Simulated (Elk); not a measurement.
# Li3OCl (Pm-3m): optical spectra by all-electron TDDFT kernels and BSE

Can a cheap TDDFT kernel stand in for the Bethe-Salpeter equation in Li3OCl (Pm-3m)?

Program: Elk 11.2.3 (patched build). Level of theory: PBEsol with a scissors shift, linear response and BSE, all-electron APW+lo. Results are calculated unless marked as measured.

**1. The starting structure**

The structure is cubic, space group Pm-3m (No. 221). Conventional cell: a = 3.908 Å, b = 3.908 Å, c = 3.908 Å, α = 90.00°, β = 90.00°, γ = 90.00°. Li has 2 O at 1.95 Å and 8 Li at 2.76 Å and 4 Cl at 2.76 Å nearest. Nearest to Cl lie 12 Li at 2.76 Å. O has 6 Li at 1.95 Å nearest. Farther neighbours and most contacts between anions are not listed.

The cell and positions are those that the Materials Project relaxed with its own functionals (PBE, PBE+U or r2SCAN), kept fixed.

**2. Ground state**

Contents of elk.in:

```
tasks
  0

xctype
  22

rgkmax
  8.5

gmaxvr
  18.0

lmaxapw
  10

lmaxo
  8

nxlo
  2

lorbcnd
  .true.

autolinengy
  .true.

tshift
  .false.

ngridk
  6 6 6

swidth
  0.0005

maxscl
  80

sppath
  './'

avec
  7.3856865327 0.0000000000 0.0000000000
  0.0000000000 7.3856865327 0.0000000000
  0.0000000000 0.0000000000 7.3856865327

atoms
  3
  'Li.in'
  3
  0.0000000000 0.5000000000 0.5000000000
  0.5000000000 0.0000000000 0.5000000000
  0.5000000000 0.5000000000 0.0000000000
  'Cl.in'
  1
  0.0000000000 0.0000000000 0.0000000000
  'O.in'
  1
  0.5000000000 0.5000000000 0.5000000000
```

On the command line:

```sh
$ OMP_NUM_THREADS=4 elk > log
```

Numbers of over 12 decimals in the logs are rounded to 6 here.

The log of the run:

```text
┌─────────────────────────┐
│ Elk code version 11.2.3 │
└─────────────────────────┘

All units are atomic (Hartree, Bohr, etc.)

┌─────────────────────────────────────────────────┐
│ Ground-state run starting from atomic densities │
└─────────────────────────────────────────────────┘

Lattice vectors :
   7.385686533       0.000000000       0.000000000
   0.000000000       7.385686533       0.000000000
   0.000000000       0.000000000       7.385686533

Reciprocal lattice vectors :
  0.8507246116       0.000000000       0.000000000
   0.000000000      0.8507246116       0.000000000
   0.000000000       0.000000000      0.8507246116

Unit cell volume      :    402.8771289
Brillouin zone volume :   0.6156969350

Muffin-tin inner radius fraction :   0.1000000000E-01

Nuclei treated as point charges

Species : 1 (Li)
 parameters loaded from : Li.in
 name : lithium
 nuclear charge    :   -3.000000000
 electronic charge :    3.000000000
 atomic mass :    12652.66898
 muffin-tin radius :    1.800000000
 number of radial points in muffin-tin :    593
 inner part over the whole radius :   0.9806707936E-02
 number on inner part of muffin-tin    :    401
 approximate nuclear radius :   0.4000070961E-04
 number of mesh points to nuclear radius :    148
 atomic positions (lattice), magnetic fields (Cartesian) :
  1 :   0.00000000  0.50000000  0.50000000    0.00000000  0.00000000  0.00000000
  2 :   0.50000000  0.00000000  0.50000000    0.00000000  0.00000000  0.00000000
  3 :   0.50000000  0.50000000  0.00000000    0.00000000  0.00000000  0.00000000

Species : 2 (Cl)
 parameters loaded from : Cl.in
 name : chlorine
 nuclear charge    :   -17.00000000
 electronic charge :    17.00000000
 atomic mass :    64626.86550
 muffin-tin radius :    2.200000000
 number of radial points in muffin-tin :    793
 inner part over the whole radius :   0.9992010025E-02
 number on inner part of muffin-tin    :    555
 approximate nuclear radius :   0.6305718926E-04
 number of mesh points to nuclear radius :    253
 atomic positions (lattice), magnetic fields (Cartesian) :
  1 :   0.00000000  0.00000000  0.00000000    0.00000000  0.00000000  0.00000000

Species : 3 (O)
 parameters loaded from : O.in
 name : oxygen
 nuclear charge    :   -8.000000000
 electronic charge :    8.000000000
 atomic mass :    29165.12205
 muffin-tin radius :    1.800000000
 number of radial points in muffin-tin :    593
 inner part over the whole radius :   0.9958443124E-02
 number on inner part of muffin-tin    :    408
 approximate nuclear radius :   0.5115538663E-04
 number of mesh points to nuclear radius :    173
 atomic positions (lattice), magnetic fields (Cartesian) :
  1 :   0.50000000  0.50000000  0.50000000    0.00000000  0.00000000  0.00000000

Total number of atoms per unit cell :    5
Total muffin-tin volume :    142.3183360
[...]
Hartree                     :      164.67224157250
 Madelung                    :     -672.23938969809
 xc potential                :     -59.716546044842
 exchange                    :     -40.328518667884
 correlation                 :     -1.382031
 electron entropic           :    -0.10293542907281E-11
 total energy                :     -558.61160337611

Difference between fixed linearisation and Fermi energies (dlefe) :  -0.1106904911

Density of states at Fermi energy :   0.1999743698E-06
 (states/Hartree/unit cell)

Estimated indirect band gap :   0.1965845840
 from k-point 10 to k-point 1
Estimated direct band gap   :   0.2054450086
 at k-point 1

Charges :
 core                        :    12.00000000
 valence                     :    22.00000000
 interstitial                :    3.746516754
 muffin-tins (core leakage)
  species : 1 (Li)
   atom 1                    :    2.137336911     (   0.000000000    )
   atom 2                    :    2.137336911     (   0.000000000    )
   atom 3                    :    2.137336911     (   0.000000000    )
  species : 2 (Cl)
   atom 1                    :    15.41788783     (  0.1545379309E-04)
  species : 3 (O)
   atom 1                    :    8.423584681     ( -0.2724417247E-06)
 total in muffin-tins        :    30.25348325
 total calculated charge     :    33.99994400
 total charge                :    34.00000000
 error                       :   0.5599890543E-04

[... loops left out ...]

┌──────────────────┐
│ Loop number : 18 │
└──────────────────┘

Energies :
 Fermi                       :     0.65933576117171E-01
 sum of occupied eigenvalues :     -307.27985058157
 electron kinetic            :      560.25577920178
 core electron kinetic       :      501.94865776180
 Coulomb                     :     -1077.3864270954
 Coulomb potential           :     -813.64883955746
 nuclear-nuclear             :     -102.88966520461
 electron-nuclear            :     -1137.2475522988
 Hartree                     :      162.75079040807
 Madelung                    :     -670.56200731665
 xc potential                :     -53.886790225889
 exchange                    :     -39.961418466394
 correlation                 :     -1.381056
 electron entropic           :    -0.10566283578607E-11
 total energy                :     -558.47312242763

Difference between fixed linearisation and Fermi energies (dlefe) :  -0.7951362538E-01

Density of states at Fermi energy :   0.1999597730E-06
 (states/Hartree/unit cell)

Estimated indirect band gap :   0.1694501290
 from k-point 10 to k-point 1
Estimated direct band gap   :   0.1732602700
 at k-point 10

Charges :
 core                        :    12.00000000
 valence                     :    22.00000000
 interstitial                :    4.069205021
 muffin-tins (core leakage)
  species : 1 (Li)
   atom 1                    :    2.183789214     (   0.000000000    )
   atom 2                    :    2.183789214     (   0.000000000    )
   atom 3                    :    2.183789214     (   0.000000000    )
  species : 2 (Cl)
   atom 1                    :    15.67642423     (  0.1532553182E-04)
  species : 3 (O)
   atom 1                    :    7.703003111     ( -0.2720632293E-06)
 total in muffin-tins        :    29.93079498
 total calculated charge     :    33.99995565
 total charge                :    34.00000000
 error                       :   0.4435427857E-04

┌──────────────────────────────┐
│ Self-consistent loop stopped │
└──────────────────────────────┘

Wrote STATE.OUT
```

It took 68 s on 4 threads of Arm Neoverse V1, shared host; peak memory 0.36 GiB; 4.2 min of CPU time.

Gap 4.61 eV, least direct gap 4.71 eV on this mesh.

**3. TB09 potential**

The TB09 potential is fitted to give wider gaps than a GGA at the cost of a density functional; the difference of the two least direct gaps sets the scissors shift.

elk.in, as its differences from that of step 2:

```diff
@@ -4,3 +4,3 @@
 xctype
-  22
+  100 208 12
 
@@ -18,9 +18,3 @@
 
-nxlo
-  2
-
 lorbcnd
-  .true.
-
-autolinengy
   .true.
@@ -37,3 +31,12 @@
 maxscl
-  80
+  35
+
+mixtype
+  3
+
+epspot
+  1.e-5
+
+epsengy
+  1.0
```

On the command line:

```sh
$ OMP_NUM_THREADS=4 elk > log
```

The log of the run:

```text
┌─────────────────────────┐
│ Elk code version 11.2.3 │
└─────────────────────────┘

All units are atomic (Hartree, Bohr, etc.)

┌─────────────────────────────────────────────────┐
│ Ground-state run starting from atomic densities │
└─────────────────────────────────────────────────┘

Lattice vectors :
   7.385686533       0.000000000       0.000000000
   0.000000000       7.385686533       0.000000000
   0.000000000       0.000000000       7.385686533

Reciprocal lattice vectors :
  0.8507246116       0.000000000       0.000000000
[...]
atom 3                    :    2.144677899     (   0.000000000    )
  species : 2 (Cl)
   atom 1                    :    15.91111975     (  0.1437287370E-04)
  species : 3 (O)
   atom 1                    :    7.935754734     ( -0.2741476473E-06)
 total in muffin-tins        :    30.28090818
 total calculated charge     :    33.99995248
 total charge                :    34.00000000
 error                       :   0.4751741314E-04

Tran-Blaha '09 constant c :    1.378701505

┌──────────────────────────────┐
│ Self-consistent loop stopped │
└──────────────────────────────┘

Wrote STATE.OUT
[key lines of the parts left out:]
total energy                :     -516.42637714632
```

The job ended after 2.5 min (4 threads; peak memory 0.35 GiB).

Gap 6.87 eV, least direct gap 7.16 eV on this mesh. The potential's own target was not met, but the gap had settled. The shift taken is 2.447 eV.

**4. Shifted mesh for spectra**

Spectra converge faster on a mesh shifted off the symmetry points, so the states are solved again there.

elk.in, as its differences from that of step 3:

```diff
@@ -4,3 +4,3 @@
 xctype
-  100 208 12
+  22
 
@@ -18,3 +18,9 @@
 
+nxlo
+  2
+
 lorbcnd
+  .true.
+
+autolinengy
   .true.
@@ -25,3 +31,3 @@
 ngridk
-  6 6 6
+  4 4 4
 
@@ -31,12 +37,9 @@
 maxscl
-  35
+  80
 
-mixtype
-  3
+vkloff
+  0.05 0.15 0.25
 
-epspot
-  1.e-5
-
-epsengy
-  1.0
+nempty
+  10
```

On the command line:

```sh
$ OMP_NUM_THREADS=4 elk > log
```

The log of the run:

```text
┌─────────────────────────┐
│ Elk code version 11.2.3 │
└─────────────────────────┘

All units are atomic (Hartree, Bohr, etc.)

┌─────────────────────────────────────────────────┐
│ Ground-state run starting from atomic densities │
└─────────────────────────────────────────────────┘

Lattice vectors :
   7.385686533       0.000000000       0.000000000
   0.000000000       7.385686533       0.000000000
   0.000000000       0.000000000       7.385686533

Reciprocal lattice vectors :
  0.8507246116       0.000000000       0.000000000
[...]
atom 2                    :    2.183782599     (   0.000000000    )
   atom 3                    :    2.183782599     (   0.000000000    )
  species : 2 (Cl)
   atom 1                    :    15.67654181     (  0.1532580019E-04)
  species : 3 (O)
   atom 1                    :    7.702986668     ( -0.2720631591E-06)
 total in muffin-tins        :    29.93087627
 total calculated charge     :    33.99995754
 total charge                :    34.00000000
 error                       :   0.4245721955E-04

┌──────────────────────────────┐
│ Self-consistent loop stopped │
└──────────────────────────────┘

Wrote STATE.OUT
[key lines of the parts left out:]
total energy                :     -558.47310928788
```

The job ended after 3.4 min (4 threads; peak memory 0.46 GiB).

Gap 4.73 eV, least direct gap 4.81 eV on this mesh.

**5. Independent particles**

The simplest spectrum: a sum over transitions, no local fields.

elk.in, as its differences from that of step 4:

```diff
@@ -1,3 +1,4 @@
 tasks
-  0
+  120
+  121
 
@@ -33,8 +34,2 @@
 
-swidth
-  0.0005
-
-maxscl
-  80
-
 vkloff
@@ -44,2 +39,20 @@
   10
+
+swidth
+  0.00551
+
+scissor
+  0.08992
+
+gmaxrf
+  2.5
+
+wplot
+  323 100 0
+  0.0 0.5939
+
+optcomp
+  1 1
+  2 2
+  3 3
```

On the command line:

```sh
$ OMP_NUM_THREADS=4 elk > log
```

The log of the run:

```text
┌─────────────────────────────────┐
│ Elk code version 11.2.3 started │
└─────────────────────────────────┘

Info(readinput): the functional depends on the density's gradient
 muffin-tin radial points multiplied by    2.00000
 (not where nrmtscf is given)

┌────────────────────┐
│ Current task : 120 │
└────────────────────┘

Info(genpmat): 1 of 64 k-points
Info(genpmat): 2 of 64 k-points
[... further progress lines ...]

Info(writepmat):
 momentum matrix elements written to file PMAT.OUT

┌────────────────────┐
│ Current task : 121 │
└────────────────────┘
Info(dielectric): 1 of 64 k-points
Info(dielectric): 2 of 64 k-points
[... further progress lines ...]

Info(dielectric):
 dielectric tensor written to EPSILON_ij.OUT
 optical conductivity written to SIGMA_ij.OUT
 for components
  i = 1, j = 1
  i = 2, j = 2
  i = 3, j = 3

┌──────────────────┐
│ Elk code stopped │
└──────────────────┘
```

Run time: 5 s. Hardware: 4 threads; peak memory 0.22 GiB.

ε(0) = 2.88, tallest peak 5.59 at 10.36 eV.

**6. RPA with local fields**

Local fields come in through the Hartree kernel.

elk.in, as its differences from that of step 5:

```diff
@@ -1,4 +1,3 @@
 tasks
-  120
-  121
+  320
 
@@ -47,3 +46,3 @@
 gmaxrf
-  2.5
+  1.5
 
@@ -57,2 +56,5 @@
   3 3
+
+fxctype
+  1
```

On the command line:

```sh
$ OMP_NUM_THREADS=4 elk > log
```

The log of the run:

```text
┌─────────────────────────────────┐
│ Elk code version 11.2.3 started │
└─────────────────────────────────┘

Info(readinput): the functional depends on the density's gradient
 muffin-tin radial points multiplied by    2.00000
 (not where nrmtscf is given)

┌────────────────────┐
│ Current task : 320 │
└────────────────────┘
Info(tddftlr): 1 of 64 k-points
Info(tddftlr): 2 of 64 k-points
[... further progress lines ...]

Info(tddftlr):
 Dielectric tensor written to EPSILON_TDDFT_ij.OUT
 Inverse written to EPSINV_TDDFT_ij.OUT
 Macroscopic part written to EPSM_TDDFT_ij.OUT
 for components
  i = 1, j = 1
  i = 2, j = 2
  i = 3, j = 3

 Faraday angle parameters Δδ and Δβ written to FARADAY.OUT
 MOKE Kerr angle written to KERR_TDDFT.OUT
 Magnetic linear dichroism (MLD) spectrum written to MLD.OUT

 Note that the q-vector is zero and therefore the head of the
 tensor is a 3 × 3 matrix and the wings are 3 × ngrf matrices

┌──────────────────┐
│ Elk code stopped │
└──────────────────┘
```

The job ended after 24 s (4 threads; peak memory 0.27 GiB; 92 s of CPU time).

ε(0) = 2.62, tallest peak 4.57 at 10.41 eV.

**7. Bootstrap kernel**

The bootstrap kernel is long-ranged and tied to the screening, and can bind an exciton.

elk.in, as its differences from that of step 6:

```diff
@@ -58,3 +58,3 @@
 fxctype
-  1
+  210
```

On the command line:

```sh
$ OMP_NUM_THREADS=4 elk > log
```

The log of the run:

```text
┌─────────────────────────────────┐
│ Elk code version 11.2.3 started │
└─────────────────────────────────┘

Info(readinput): the functional depends on the density's gradient
 muffin-tin radial points multiplied by    2.00000
 (not where nrmtscf is given)

┌────────────────────┐
│ Current task : 320 │
└────────────────────┘
Info(tddftlr): 1 of 64 k-points
Info(tddftlr): 2 of 64 k-points
[... further progress lines ...]
Info(tddftlr): done 10 bootstrap iterations
 head of matrix v⁻¹⸍² f_xc v⁻¹⸍² :   0.2628400340
  multiplied by -4π gives α :   -3.302945279

Info(tddftlr):
 Dielectric tensor written to EPSILON_TDDFT_ij.OUT
 Inverse written to EPSINV_TDDFT_ij.OUT
 Macroscopic part written to EPSM_TDDFT_ij.OUT
 for components
  i = 1, j = 1
  i = 2, j = 2
  i = 3, j = 3

 Faraday angle parameters Δδ and Δβ written to FARADAY.OUT
 MOKE Kerr angle written to KERR_TDDFT.OUT
 Magnetic linear dichroism (MLD) spectrum written to MLD.OUT

 Note that the q-vector is zero and therefore the head of the
 tensor is a 3 × 3 matrix and the wings are 3 × ngrf matrices

┌──────────────────┐
│ Elk code stopped │
└──────────────────┘
```

Elapsed: 24 s, on 4 threads; peak memory 0.27 GiB; 92 s of CPU time.

ε(0) = 3.13, tallest peak 8.53 at 8.21 eV.

**8. Adiabatic LDA kernel**

A local kernel lacks the 1/q² term that binds excitons in a solid.

elk.in, as its differences from that of step 7:

```diff
@@ -58,3 +58,3 @@
 fxctype
-  210
+  3
```

On the command line:

```sh
$ OMP_NUM_THREADS=4 elk > log
```

The log of the run:

```text
┌─────────────────────────────────┐
│ Elk code version 11.2.3 started │
└─────────────────────────────────┘

Info(readinput): the functional depends on the density's gradient
 muffin-tin radial points multiplied by    2.00000
 (not where nrmtscf is given)

┌────────────────────┐
│ Current task : 320 │
└────────────────────┘
Info(tddftlr): 1 of 64 k-points
Info(tddftlr): 2 of 64 k-points
[... further progress lines ...]

Info(tddftlr):
 Dielectric tensor written to EPSILON_TDDFT_ij.OUT
 Inverse written to EPSINV_TDDFT_ij.OUT
 Macroscopic part written to EPSM_TDDFT_ij.OUT
 for components
  i = 1, j = 1
  i = 2, j = 2
  i = 3, j = 3

 Faraday angle parameters Δδ and Δβ written to FARADAY.OUT
 MOKE Kerr angle written to KERR_TDDFT.OUT
 Magnetic linear dichroism (MLD) spectrum written to MLD.OUT

 Note that the q-vector is zero and therefore the head of the
 tensor is a 3 × 3 matrix and the wings are 3 × ngrf matrices

┌──────────────────┐
│ Elk code stopped │
└──────────────────┘
```

Wall time 27 s (4 threads); peak memory 0.27 GiB; 94 s of CPU time.

ε(0) = 2.70, tallest peak 4.82 at 10.41 eV.

**9. Inverse dielectric matrix**

The static inverse dielectric matrix screens the electron-hole attraction in the next steps.

elk.in, as its differences from that of step 8:

```diff
@@ -1,3 +1,3 @@
 tasks
-  320
+  180
 
@@ -46,3 +46,3 @@
 gmaxrf
-  1.5
+  2.5
 
@@ -56,5 +56,2 @@
   3 3
-
-fxctype
-  3
```

On the command line:

```sh
$ OMP_NUM_THREADS=4 elk > log
```

The log of the run:

```text
┌─────────────────────────────────┐
│ Elk code version 11.2.3 started │
└─────────────────────────────────┘

Info(readinput): the functional depends on the density's gradient
 muffin-tin radial points multiplied by    2.00000
 (not where nrmtscf is given)

┌────────────────────┐
│ Current task : 180 │
└────────────────────┘

Info(epsinv): 1 of 10 q-points
Info(epsinv): 2 of 10 q-points
[... further progress lines ...]

Info(writeepsinv):
 inverse RPA dielectric function, ϵ⁻¹(G,G',q,w), written to EPSINV.OUT

┌──────────────────┐
│ Elk code stopped │
└──────────────────┘
```

Run time: 6.9 min. Hardware: 4 threads; peak memory 0.27 GiB; 27 min of CPU time.

**10. BSE**

Light makes an electron and a hole together. The Bethe-Salpeter equation adds their screened attraction and their exchange, in a window of bands around the gap.

elk.in, as its differences from that of step 9:

```diff
@@ -1,3 +1,5 @@
 tasks
-  180
+  185
+  186
+  187
 
@@ -57,2 +59,8 @@
 
+nvbse
+  4
+
+ncbse
+  4
+
 sppath
```

On the command line:

```sh
$ OMP_NUM_THREADS=4 elk > log
```

The log of the run:

```text
┌─────────────────────────────────┐
│ Elk code version 11.2.3 started │
└─────────────────────────────────┘

Info(readinput): the functional depends on the density's gradient
 muffin-tin radial points multiplied by    2.00000
 (not where nrmtscf is given)

┌────────────────────┐
│ Current task : 185 │
└────────────────────┘

Info(writehmlbse): setting up BSE Hamiltonian matrix
Info(hmlxbse): 1 of 64 k-points
Info(hmlxbse): 2 of 64 k-points
[... further progress lines ...]

Info(writehmlbse): BSE Hamiltonian matrix written to HMLBSE.OUT

┌────────────────────┐
│ Current task : 186 │
└────────────────────┘
Info(writeevbse): diagonalising the BSE Hamiltonian matrix

Info(writeevbse):
 BSE eigenvectors and eigenvalues written to EVBSE.OUT
 BSE eigenvalues written to EIGVAL_BSE.OUT

┌────────────────────┐
│ Current task : 187 │
└────────────────────┘

Info(dielectric_bse):
 dielectric tensor written to EPSILON_BSE_ij.OUT
 for components
  i = 1, j = 1
  i = 2, j = 2
  i = 3, j = 3

┌──────────────────┐
│ Elk code stopped │
└──────────────────┘
```

Elapsed: 2.9 min, on 4 threads; peak memory 0.3 GiB.

ε(0) = 2.41, tallest peak 6.82 at 6.60 eV; lowest state 6.291 eV.

The ε₂, BSE has structure finer than the step of the table below, so its rows give means over 0.5 eV, whole bins alone (the curve runs from 0 to 16.1 eV). Peaks (eV: height): 6.60: 6.82, 7.15: 4.99, 8.06: 4.66.

Broadening 0.15 eV; scissors 2.45 eV from TB09; shifted mesh; transition window only; mean of xx, yy and zz. Limits: finite bands, cutoff and mesh; coarse k mesh; exciton not shown settled in the k mesh. Table of ε₂, BSE by photon energy; means over each step:

photon energy (eV), ε₂, BSE and a bar:
```
      0.5       0.00 
      1.0       0.01 
      1.5       0.01 
      2.0       0.02 
      2.5       0.02 
      3.0       0.03 
      3.5       0.05 
      4.0       0.06 
      4.5       0.10 
      5.0       0.16 #
      5.5       0.35 ##
      6.0       1.64 ########
      6.5       5.95 ##############################
      7.0       4.19 #####################
      7.5       2.98 ###############
      8.0       4.32 ######################
      8.5       3.57 ##################
      9.0       2.55 #############
      9.5       1.88 #########
     10.0       1.24 ######
     10.5       1.00 #####
     11.0       0.88 ####
     11.5       1.11 ######
     12.0       0.90 #####
     12.5       0.73 ####
     13.0       0.41 ##
     13.5       0.22 #
     14.0       0.09 
     14.5       0.05 
     15.0       0.03 
     15.5       0.03
```

(Part 1 of 2 ends here.)

[Paths, hosts, dates, memory and timing lines, banners, echoed tables and standing remarks are left out of the program output.]

[Logs are printed without paths, hosts, clocks, repeated set-up lines and the standing remarks that a program may print on its own settings, such as how far it seeks lower states.]

[Runs of the session that timed out or met a known fault of the program may be left out.]

[Hosts, paths, dates, database ids (printed as entryN), source tags and the programs' standing remarks are cut or masked in the printed files.]
